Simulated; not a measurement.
# Angle-resolved view of the (001) face of TiSi2 (24-atom slab), part 2 of 4

Aim: the bands that angle-resolved photoemission would see on the (001) face of TiSi2 (24-atom slab), and the vacuum level.

DFT, PBE, plane-wave PAW, scalar-relativistic; PAW set soft_1.

So far. Step 2 (The crystal that the slab is cut from): At the Fermi level the DOS is 2.18 states/eV a cell, and on the broadened curves Ti 3d holds 70 % of the total there.

### 4. Bands by layer

This is the main run. States are solved along the surface zone's path and weighed by where they lie along the normal, since photoemission sees the top layers.

input.yaml reads:

```yaml
crystal:
  lattice:
    - [4.7595489545, 0.0, 0.0]
    - [-7.1258533791, 4.1296379527, 0.0]
    - [0.0, 0.0, 28.91525]
  atoms:
    - { symbol: Si, position: [0.9782880384, 0.1490165286, 0.7592179818] }
    - { symbol: Si, position: [1.0217119616, 0.8509834714, 0.7592179818] }
    - { symbol: Ti, position: [1.0, 0.5, 0.7598207398] }
    - { symbol: Si, position: [0.5018732775, 0.1632802352, 0.685047317] }
    - { symbol: Si, position: [0.4981267225, 0.8367197648, 0.685047317] }
    - { symbol: Ti, position: [0.5, 0.5, 0.6857001666] }
    - { symbol: Si, position: [0.9942029558, 0.660012036, 0.6105760252] }
    - { symbol: Si, position: [1.0057970442, 0.339987964, 0.6105760252] }
    - { symbol: Ti, position: [1.0, 1.0, 0.6108998824] }
    - { symbol: Si, position: [0.5, 0.333, 0.536844745] }
    - { symbol: Si, position: [0.5, 0.667, 0.536844745] }
    - { symbol: Ti, position: [0.5, 1.0, 0.536844745] }
    - { symbol: Si, position: [1.0, 0.167, 0.463155255] }
    - { symbol: Si, position: [1.0, 0.833, 0.463155255] }
    - { symbol: Ti, position: [1.0, 0.5, 0.463155255] }
    - { symbol: Si, position: [0.5057970442, 0.839987964, 0.3894239748] }
    - { symbol: Si, position: [0.4942029558, 0.160012036, 0.3894239748] }
    - { symbol: Ti, position: [0.5, 0.5, 0.3891001176] }
    - { symbol: Si, position: [0.9981267225, 0.3367197648, 0.314952683] }
    - { symbol: Ti, position: [1.0, 1.0, 0.3142998334] }
    - { symbol: Si, position: [1.0018732775, 0.6632802352, 0.314952683] }
    - { symbol: Si, position: [0.5217119616, 0.3509834714, 0.2407820182] }
    - { symbol: Si, position: [0.4782880384, 0.6490165286, 0.2407820182] }
    - { symbol: Ti, position: [0.5, 1.0, 0.2401792602] }
kpoints:
  mp_grid: { grid: [16, 10, 1] }
scf:
  occupations: { method: fermi_dirac, width: 0.05 }
  n_extra_bands: 19
hamiltonian:
  xc: pbe
  pseudopotentials: { kind: paw, paw: { folder: soft_1 } }
output:
  forces: true
  write_potential: true
  volumetric_format: []
  dos:
    projected:
      site_lists:
        layer_1: [0, 1, 2]
        layer_2: [3, 5, 4]
        layer_3: [6, 8, 7]
        middle: [9, 10, 11, 12, 13, 14]
        other_layers: [15, 16, 17, 18, 19, 20, 21, 22, 23]
    de: 0.05
    e_range: [-30, 12]
    method: { smearing: { sigma: 0.15, scheme: gaussian } }
  eigenstates:
    kpoints:
      - [0.5, 0.0, 0.0]
      - [0.45, 0.0, 0.0]
      - [0.4, 0.0, 0.0]
      - [0.35, 0.0, 0.0]
      - [0.3, 0.0, 0.0]
      - [0.25, 0.0, 0.0]
      # [... 28 more points ...]
      - [0.33333333, -0.33333333, 0.0]
      - [0.41666667, -0.41666667, 0.0]
    e_range: [-8.0, 4.0]
    unfold:
      supercell_matrix: [[1, 0, 0], [0, 1, 0], [0, 0, 1]]
      layers:
        axis: 3
        edges: [0.101843, 0.352188, 0.388151, 0.611849, 0.647972, 0.898155]
```

Command:

```sh
> dft run input.yaml --threads 4 --pin off --max-ram 14336MiB --backend cpu --events-out ev --progress --plain --runs-dir out
```

Numbers of over 12 decimals in the logs are rounded to 6 here.

What it wrote:

```text
[...]
Crystal: 24 atoms, lattice volume = 568.335 Å³
Basis set: ecut = 420 eV, 10991 PW (Γ), exchange–correlation on 64×120×400 points (8 copies of the dense FFT grid, shifted against one another)
Bands: 99, of which v1, the nominal top of the filled ones, is band 80 counted from 1 (79 counted from 0)
Symmetry: 4 space group operations
[...]
k-points: 82 of 160
[...]
SCF iter   1: F=—  HF=-30185.933881 eV  |F-HF|=—  |Δ(HF+E_count)|=         —  Δρ=3.96e-2  dr2=1.17e2  ethr=3.10e-3  ⟨swp⟩=10.5  Hψ=47862  notcnv=0  defer=64
[...]
SCF iter  13: F=-30179.105737 eV  HF=-30179.105737 eV  |F-HF|=2.23e-9  |Δ(HF+E_count)|=   2.54e-8  Δρ=6.64e-7  dr2=4.86e-9  ethr=6.25e-11  ⟨swp⟩=30.9  Hψ=80005  notcnv=0
SCF 1 converged in 13 iterations: F = -30179.105737 eV  dr2 = 4.86e-9
[...]
SCF converged after 13 iterations
Free energy (F): -30179.105737 eV
[...]
Internal energy: -30179.010956 eV  (E = F + TS)
E sigma→0 (E₀):  -30179.058346 eV
Entropy (-TS):   -0.094781 eV (-3.949 meV/atom)
Fermi energy:    6.105692 eV
[...]
--- Forces (eV/Å), atoms counted from 1 ---
  atom   1  Si     0.01079004     0.01159844     0.01374048
  atom   2  Si    -0.01079004    -0.01159844     0.01374048
  atom   3  Ti     0.00000000     0.00000000    -0.02354905
  atom   4  Si    -0.00765035     0.00983373     0.00290337
  atom   5  Si     0.00765035    -0.00983373     0.00290337
  atom   6  Ti     0.00000000     0.00000000     0.00942684
  atom   7  Si    -0.00477810    -0.00224489    -0.00895238
  atom   8  Si     0.00477810     0.00224489    -0.00895238
  atom   9  Ti     0.00000000     0.00000000    -0.00201884
  atom  10  Si    -0.20919546     0.06094828     0.03154760
  atom  11  Si     0.20919546    -0.06094828     0.03154760
  atom  12  Ti     0.00000000     0.00000000     0.08882351
  atom  13  Si     0.20919546    -0.06094828    -0.03154760
  atom  14  Si    -0.20919546     0.06094828    -0.03154760
  atom  15  Ti     0.00000000     0.00000000    -0.08882351
  atom  16  Si     0.00477810     0.00224489     0.00895238
  atom  17  Si    -0.00477810    -0.00224489     0.00895238
  atom  18  Ti     0.00000000     0.00000000     0.00201884
  atom  19  Si     0.00765035    -0.00983373    -0.00290337
  atom  20  Ti     0.00000000     0.00000000    -0.00942684
  atom  21  Si    -0.00765035     0.00983373    -0.00290337
  atom  22  Si    -0.01079004    -0.01159844    -0.01374048
  atom  23  Si     0.01079004     0.01159844    -0.01374048
  atom  24  Ti     0.00000000     0.00000000     0.02354905
  max |Σ_I F_I| component: 2.78e-17 eV/Å
--- Band table (eV; the first three rows and the last of 82) ---
  k-point 0: bands = [... 76 lower, 4.8968, 4.9552, 4.9819, 5.0316, 5.2274, 6.2596, 6.3266, 6.3270, ... 15 higher]
  k-point 1: bands = [... 76 lower, 4.8761, 4.9441, 5.0066, 5.0134, 5.4821, 6.1733, 6.2885, 6.3493, ... 15 higher]
  k-point 2: bands = [... 76 lower, 4.9754, 5.0836, 5.1665, 5.3677, 5.7358, 6.0324, 6.0766, 6.1731, ... 15 higher]
  k-point 81: bands = [... 76 lower, 5.8835, 6.0503, 6.1036, 6.1509, 6.3122, 6.3460, 6.7899, 6.9167, ... 15 higher]
```

Elapsed: 5.3 min, on 4 threads of Intel Xeon at 2.50GHz (Skylake/Cascade Lake), shared host; peak memory 3.8 GiB.

This step gave:

| Quantity | Value |
| --- | --- |
| free energy | -30179.1057 eV |
| energy at zero smearing | -30179.0583 eV |
| smearing term TS | 0.09478 eV |
| share of occupied states in no projected shell | 0.0184 of the occupied states in the window |
| DOS at the Fermi level | 11.70 states/eV/cell |
| work function, upper face | 3.674 eV |
| work function, lower face | 3.674 eV |

A(k,E), total over k along the path and E. Zero: Fermi level.

Values in eV⁻¹, 12 rows by 16 columns, each cell a mean:
```
 4.1  4.8  7.0  3.8  2.3  3.4  7.7  9.0  4.8  4.1  6.0  7.6  3.5  2.4  3.9  8.7
 8.4  9.2  8.7  5.9  5.4  6.2  7.2  7.7  7.2  6.1  8.8  8.2  5.9  5.4  6.5  7.9
 3.7  6.6  6.7  5.5  5.6  6.1  9.4  7.5  6.6  7.6  6.8  7.5  5.6  5.6  5.9  6.8
10.8  6.2  6.6  6.2  4.0  6.7  8.2  7.7  8.6  8.1  6.6  6.8  5.9  4.1  6.8  7.9
 7.6  9.6  8.4 10.1 11.7  9.9  4.9  6.4  8.3  9.2  8.3  7.8 10.4 11.5  9.9  7.1
 5.4  6.7  6.9  8.0  7.4  8.3  6.3  5.4  7.7  6.8  6.8  6.6  8.0  7.4  7.7  5.5
 4.8  2.7  5.6  6.5  6.2  6.5  5.1  5.0  4.3  4.8  4.1  5.3  6.4  6.4  6.5  5.0
 4.9  3.1  3.1  5.7  6.1  2.8  4.1  4.8  3.8  5.1  3.1  3.8  5.1  6.5  4.0  5.3
 3.4  3.4  2.9  2.7  7.1  4.8  4.9  4.2  4.0  3.0  4.0  3.2  3.5  6.6  3.9  3.7
 2.5  3.0  2.1  3.6  5.3  4.2  1.1  1.8  2.4  2.3  2.1  1.6  4.2  4.6  3.4  2.0
 2.3  2.0  2.5  4.1  1.2  3.0  4.0  2.8  2.9  2.5  2.3  3.4  3.9  1.7  2.5  2.6
 2.4  2.4  3.8  2.8  1.2  2.9  2.6  2.2  1.5  2.4  3.0  3.7  2.2  1.3  3.3  2.1
```
Columns: k along the path (Å⁻¹) from 0 to 4.85 (not evenly spaced); rows upwards: E (eV) from -7.7 to 2.13.

A(k,E), top over k along the path and E. Zero: Fermi level.

Ten even steps from '_' (0.09 eV⁻¹) to '@' (4.08 eV⁻¹), each cell a mean:
```
++----++++--..______..==****++::::::::++****--..____..::==**
::::::::==::::........::++++++++--::----::==::........--++++
****######++--==++====**==++******++++++++**++--++==--++**++
----==++++####++****##====----========##**++##**++**##**--::
..--====++++##%%##%%++%%@@**==++++++**==++**++########**====
======----::::..__..==----::----==++--======--::____..::==::
@@**==----==::::....--++==********++------====::..::::--++**
++++==----++##****######**++==++++++**======**##****##****++
==++****++++++++======..__::====++**==++======++==++========
----====++============--------++++==++==--::--========++==--
::--==----====++--++++==--::::======------========--++==--::
::::....----==----====------==::::::::::------++--::==------
--::....::--======--::------::::::--::....::::--==++==------
----::__..::----==::....::----..::--::....::::::====--------
--....::......==::____..::::....::::::::::....::--==..__..::
..::::..::....::======----::..--::....::......::==::::::::::
____..::..____--++--..__..__....______..::..__..==--::______
......______::--..::::______........__________::::....::..__
__..::::..::::..__..::::..........__........::--..::__......
::..______..--______..::::..__........______--..____::__..__
__..::..::--::____....::..::--..______::..--::..____::..::--
::..____::::________....::..______..::..::::::________::____
```
Columns: k along the path (Å⁻¹) from 0 to 4.85 (not evenly spaced); rows upwards: E (eV) from -7.7 to 2.13.

A(k,E), middle over k along the path and E. Zero: Fermi level.

Ten even steps from '0' (0.15 eV⁻¹) to '9' (6.09 eV⁻¹), each cell a mean:
```
111244210123565222224642101246
023333321222453221123332222235
555653111134445311246531112344
223321000011232332353210000122
012231000012454333413310000125
123343000023434434232420000254
953236411246222454543372123542
564334988986555566633359888766
457664478651013455464435886422
223444556555543443544445554432
234334442443233444232344335433
221233332442223222323223335322
311124533333221213212324334322
232013433322223133211243341233
311111153101221123211112430012
222111114444432321121111333333
011221026310102100123211451000
111100142220001001100002312210
111122221113232110121223130123
110001400111210112100012001000
011113210210000010021122003100
110012000020000001110030000200
```
Columns: k along the path (Å⁻¹) from 0 to 4.85 (not evenly spaced); rows upwards: E (eV) from -7.7 to 2.13.

Peaks of A(k,E) at the labelled points: for each region the eleven nearest the zero at most, each over 6 % of that point's highest, and the highest may be left out; weight and spread sum the levels within three half widths or 0.3 eV, so near peaks share levels. Peaks of the spectral function, the first 40 of 160 rows:

```csv
point,weight on,E (eV),A (1/eV),weight near the peak,rms spread of levels (eV)
"(½,0)",total,-1.62,11.27,4,0.064
"(½,0)",total,-1.5,11.44,4,0.064
"(½,0)",total,-1.08,12.9,8,0.093
"(½,0)",total,-0.88,24.89,12,0.146
"(½,0)",total,-0.18,9.024,2,0
"(½,0)",total,0.68,9.756,4,0.105
"(½,0)",total,0.88,10.55,6,0.177
"(½,0)",total,1.12,11.99,6,0.142
"(½,0)",total,1.22,11.52,4,0.06
"(½,0)",total,1.92,9.233,4,0.127
"(½,0)",top,-2.4,2.101,1.072,0.109
"(½,0)",top,-2.18,2.994,1.072,0.109
"(½,0)",top,-1.5,3.43,1.093,0.063
"(½,0)",top,-0.9,6.342,2.983,0.15
"(½,0)",top,-0.64,4.054,2.614,0.124
"(½,0)",top,-0.18,3.323,0.764,0
"(½,0)",top,0.68,2.49,0.965,0.104
"(½,0)",top,0.88,2.486,1.352,0.175
"(½,0)",top,1.22,3.942,1.192,0.056
"(½,0)",top,1.92,3.663,1.516,0.126
"(½,0)",middle,-2.18,2.545,1.443,0.105
"(½,0)",middle,-1.62,5.142,1.566,0.06
"(½,0)",middle,-1.08,4.917,2.664,0.1
"(½,0)",middle,-0.88,8.965,4.503,0.137
"(½,0)",middle,-0.76,8.778,3.666,0.088
"(½,0)",middle,-0.18,1.499,0.281,0
"(½,0)",middle,0.68,3.634,1.525,0.105
"(½,0)",middle,0.88,4.066,2.562,0.179
"(½,0)",middle,1.12,4.953,2.1,0.127
"(½,0)",middle,1.92,1.442,0.66,0.125
Γ,total,-2.42,5.788,1,0
Γ,total,-2.06,16.03,7,0.131
Γ,total,-1.74,15.61,7,0.162
Γ,total,-1.16,15.63,8,0.164
Γ,total,-0.9,6.334,4,0.107
Γ,total,0.22,11.63,5,0.126
Γ,total,0.44,9.727,5,0.126
Γ,total,0.88,11.23,4,0.135
Γ,total,1.18,5.675,4,0.204
Γ,total,1.38,5.225,2,0.102
```

The DOS has structure finer than the step of the table below, so its rows give means over 0.5 eV, whole bins alone (the curve runs from -14.4 to 1.88 eV). Peaks (eV: height): total -6.12: 8.13, -1.23: 21.5, 0.28: 17.3, 1.07: 17.5; Si 3p -4.83: 6.55, -3.73: 6.90, -2.23: 9.31, 0.17: 4.64; Ti 3d -1.12: 12.0, 0.28: 11.0, 1.07: 12.8; Si 3s -10.62: 3.21, -8.12: 3.63, -6.92: 3.54, -6.12: 4.13; Ti 4s -11.62: 0.617, -4.83: 0.454, -4.03: 0.458, 1.07: 0.814.

* holds the states left over by the projection beside any projected weight of its own. The DOS by E, zero at the Fermi level; means over each step; values in states/eV/cell:

```csv
E (eV),total,Si 3p,Ti 3d,Si 3s,Ti 4s,Ti 4p*
-13.5,0,0,0,0,0,0
-13.0,0.00511,1.7e-4,0,0.00292,0.00199,6.1e-6
-12.5,0.625,0.0402,0.00147,0.357,0.223,0.00164
-12.0,1.83,0.233,0.00913,1.04,0.525,0.0126
-11.5,2.79,0.539,0.0280,1.60,0.586,0.0315
-11.0,4.01,0.998,0.0731,2.35,0.528,0.0577
-10.5,4.62,1.32,0.131,2.77,0.325,0.0763
-10.0,3.61,1.13,0.154,2.03,0.234,0.0527
-9.5,4.39,1.50,0.236,2.35,0.236,0.0605
-9.0,4.67,1.63,0.316,2.47,0.193,0.0617
-8.5,4.90,1.73,0.367,2.54,0.192,0.0649
-8.0,6.65,2.31,0.661,3.33,0.271,0.0757
-7.5,4.98,1.67,0.536,2.52,0.190,0.0577
-7.0,6.18,2.01,0.716,3.15,0.234,0.0776
-6.5,4.84,1.63,0.544,2.43,0.173,0.0703
-6.0,6.34,2.07,0.761,3.17,0.228,0.107
-5.5,4.08,2.14,0.521,1.12,0.241,0.0515
-5.0,7.48,5.26,0.870,0.868,0.372,0.110
-4.5,7.67,5.10,1.04,1.03,0.377,0.127
-4.0,8.82,5.73,1.30,1.18,0.439,0.173
-3.5,9.84,6.35,1.65,1.22,0.393,0.219
-3.0,10.8,6.88,2.23,1.08,0.349,0.286
-2.5,14.0,8.65,3.54,1.16,0.263,0.426
-2.0,15.0,8.45,4.95,0.909,0.211,0.481
-1.5,18.7,8.51,8.48,0.755,0.231,0.707
-1.0,18.4,6.38,10.6,0.556,0.142,0.724
-0.5,11.7,3.36,7.46,0.370,0.0837,0.461
0.0,12.6,3.46,7.88,0.512,0.183,0.548
0.5,14.5,3.47,9.54,0.607,0.210,0.676
1.0,16.2,2.50,11.6,0.633,0.634,0.860
1.5,9.75,1.82,6.52,0.750,0.200,0.463
```

This run's widths, added to any smearing of the DOS itself: Gaussian 0.15 eV, Lorentzian 0.2 eV plus 0.05 an eV of depth. The intensity by binding energy, zero at the Fermi level; values in % of the maximum within 13 eV:

```csv
binding energy (eV),21.2 eV,100 eV,400 eV,1486.7 eV,5950 eV
-1.0,2.35,2.47,2.65,2.98,1.84
-0.5,5.00,5.18,5.21,5.16,2.83
0.0,36.2,37.2,34.0,27.6,12.2
0.5,72.6,73.0,67.9,53.5,21.7
1.0,96.9,96.6,94.7,78.1,32.0
1.5,81.0,83.5,89.0,84.8,40.4
2.0,53.9,58.9,69.9,79.5,44.4
2.5,40.9,47.4,61.7,81.2,51.2
3.0,28.9,35.1,49.1,72.4,50.5
3.5,22.8,28.9,43.5,71.4,53.6
4.0,18.7,24.2,38.6,67.5,52.8
4.5,15.5,20.6,34.0,61.7,49.0
5.0,13.1,17.7,30.8,58.6,47.6
5.5,9.92,13.4,25.7,60.9,56.1
6.0,11.1,15.3,32.8,92.3,90.9
6.5,10.1,14.3,31.4,90.4,89.6
7.0,10.6,15.3,33.6,97.8,97.1
7.5,9.66,14.2,31.7,93.0,92.5
8.0,9.70,14.2,33.4,99.9,99.8
8.5,7.78,11.7,29.0,88.8,89.3
9.0,6.63,10.3,26.4,82.3,83.2
9.5,5.73,9.28,24.5,78.1,79.6
10.0,4.82,8.17,22.5,73.7,75.9
10.5,4.34,7.80,22.8,77.4,80.8
11.0,3.11,6.58,20.1,70.1,74.5
11.5,-,4.71,15.0,53.6,58.2
12.0,-,3.09,10.1,37.2,41.2
12.5,-,1.74,5.64,20.8,23.1
13.0,-,0.943,2.82,9.96,10.9
13.5,-,0.620,1.72,5.82,6.23
14.0,-,0.463,1.22,4.00,4.22
```

Maxima picked by a test of local sharpness, so broad peaks and shoulders can be missing; peaks within 0.45 eV of a curve's cut are left out. Valence peaks, by row:

```
photon energy (eV)  binding energy (eV)  height (% of the maximum within 13 eV)  main shell  its share (%)
              21.2                 6.95                                   10.62       Ti 3d          58.55
              21.2                  6.1                                   11.25       Ti 3d          60.35
              21.2                 1.15                                     100       Ti 3d          93.68
               100                    7                                   15.31       Si 3s           39.9
               100                  6.1                                   15.64       Ti 3d          39.92
               100                 1.15                                     100       Ti 3d          86.31
               400                10.55                                   22.89       Si 3s          75.66
               400                    8                                   33.42       Si 3s          66.79
               400                    7                                   33.69       Si 3s          65.26
               400                 6.15                                   34.01       Si 3s          62.05
               400                  1.2                                     100       Ti 3d          69.05
              1487                 10.6                                   77.91       Si 3s          88.16
              1487                    8                                     100       Si 3s          87.54
              1487                    7                                   97.96       Si 3s          87.34
              1487                 6.15                                   97.22       Si 3s          85.97
              1487                  3.7                                    72.5       Si 3s          53.39
              1487                  2.3                                   82.69       Si 3s          40.54
              1487                  1.3                                   86.55       Ti 3d          36.47
              5950                 10.6                                   81.61       Si 3s          90.03
              5950                 8.05                                     100       Si 3s          93.24
              5950                    7                                   97.28       Si 3s          93.44
              5950                 6.15                                   96.18       Si 3s          92.93
              5950                 3.75                                   55.52       Si 3s           74.9
              5950                  2.5                                   51.28       Si 3s          72.93
```

The planar mean, electrostatic potential oscillates, so the rows of the table below give means over windows of 2.17 Å about each position, cut where the curve ends. Its maxima inside the range that stand out by 2 % of the span (Å: eV): 8.1: -1.61, 10.1: -1.42, 12.3: -1.48, 14.5: -1.48, 16.6: -1.48, 18.8: -1.42, 20.8: -1.61. Its minima: 6.9: -13.6, 9.1: -13.5, 11.3: -13.5, 13.4: -13.4, 15.5: -13.4, 17.6: -13.5, 19.8: -13.5, 22.0: -13.6.

From the Fermi level. Planar mean, electrostatic potential against z; means over each step:

```csv
z (Å),"planar mean, electrostatic potential (eV)"
1.08,3.67
3.25,3.66
5.42,0.552
7.59,-8.29
9.77,-8.13
11.93,-8.20
14.11,-8.23
16.27,-8.21
18.45,-8.11
20.62,-8.26
22.79,-4.80
24.95,3.59
27.12,3.67
```

(Continued in part 3 of 4.)

[Logs are printed without paths, hosts, clocks, repeated set-up lines and the standing remarks that a program may print on its own settings, such as how far it seeks lower states.]

[Hosts, paths, dates, database ids (printed as entryN), source tags and the programs' standing remarks are cut or masked in the printed files.]

[Maps of the electrostatic potential energy from the program leave out the sawtooth potential of an applied field or a dipole correction, so their vacuum need not be flat; work functions include it.]
